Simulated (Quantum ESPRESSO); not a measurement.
Computed results, one entry a study.

```json
{"subject": "Calcium (Fm-3m): phonons and their coupling to the electrons", "lattice_ang": [[0.0, 2.6683, 2.6683], [2.6683, 0.0, 2.6683], [2.6683, 2.6683, 0.0]], "atoms": [["Ca", 0.0, 0.0, 0.0]], "method": "DFT LDA, scalar-relativistic, plane waves, PseudoDojo norm-conserving pseudopotentials", "program": "Quantum ESPRESSO 7.5", "settings_of_one_run": "cutoff 72 Ry, 12×12×12 k-mesh, Marzari-Vanderbilt occupations, smearing width 0.02 Ry, response threshold 1.00e-18, electron phonon on, 4×4×4 q-mesh", "notes": "These are harmonic frequencies at zero temperature: anharmonic shifts and linewidths and thermal expansion are left out. In a metal the frequencies hang on the k mesh and the smearing, most of all near Kohn anomalies.", "results": {"space_group_after_relaxation": "Fm-3m", "volume_per_atom": "38.0 Å³", "q_mesh": "4×4×4", "lowest_mode_on_the_q_mesh_acoustic_ones_at_the_zone_centre_apart": "54.8 cm⁻¹", "zero_point_energy_per_atom": "22.0 meV", "heat_capacity_at_300_k": "24.2 J/(mol atoms K)", "vibrational_entropy_at_300_k": "40.7 J/(mol atoms K)", "coupling_constant_for_broadenings_of_0p01_to_0p04_ry": "0.12 to 0.16", "logarithmic_mean_frequency_over_the_same_range": "131 to 173 K", "imaginary_modes_on_the_q_mesh": "none"}}
```

Measured cost of this study's runs, whether or not they are used above (LDA, Ca, 1 atom), on shared hosts:

| program | run | k-mesh | cutoff | q-mesh | hardware | runs | wall time |
| --- | --- | --- | --- | --- | --- | --- | --- |
| Quantum ESPRESSO's pw.x | SCF | 6×6×6 | 72 Ry | – | 4 MPI ranks of AMD EPYC 7R43 (Zen 3) | 1 | 2.9 s |
| Quantum ESPRESSO's pw.x | cell relaxation | 12×12×12 | 86 Ry | – | 4 MPI ranks of AMD EPYC 7R43 (Zen 3) | 1 | 63 s |
| Quantum ESPRESSO's pw.x | SCF | 12×12×12 | 72 Ry | – | 4 MPI ranks of AMD EPYC 7R43 (Zen 3) | 2 | 6.5 to 6.8 s each |
| Quantum ESPRESSO's pw.x | SCF | 24×24×24 | 72 Ry | – | 4 MPI ranks of AMD EPYC 7R43 (Zen 3) | 1 | 29 s |
| Quantum ESPRESSO's ph.x | phonons by linear response | 12×12×12 | 72 Ry | 4×4×4 | 4 MPI ranks of AMD EPYC 7R43 (Zen 3) | 1 | 28 min |
| Quantum ESPRESSO's q2r.x | real-space force constants | 12×12×12 | 72 Ry | 4×4×4 | 1 thread of AMD EPYC 7R43 (Zen 3) | 1 | 0.81 s |
| Quantum ESPRESSO's matdyn.x | phonon dispersion | 12×12×12 | 72 Ry | 4×4×4 | 1 thread of AMD EPYC 7R43 (Zen 3) | 1 | 0.73 s |
| Quantum ESPRESSO's matdyn.x | phonon density of states, Eliashberg function | 12×12×12 | 72 Ry | 4×4×4 | 1 thread of AMD EPYC 7R43 (Zen 3) | 1 | 16 s |

Each time is that of one step. Some steps read the files of earlier runs, which need not all be listed here.

[Host names and launcher messages were left out of these logs when they were recorded.]

[Logs are printed without paths, hosts, clocks, repeated set-up lines and the standing remarks that a program may print on its own settings, such as how far it seeks lower states.]

[Hosts, paths, dates, database ids (printed as entryN), source tags and the programs' standing remarks are cut or masked in the printed files.]
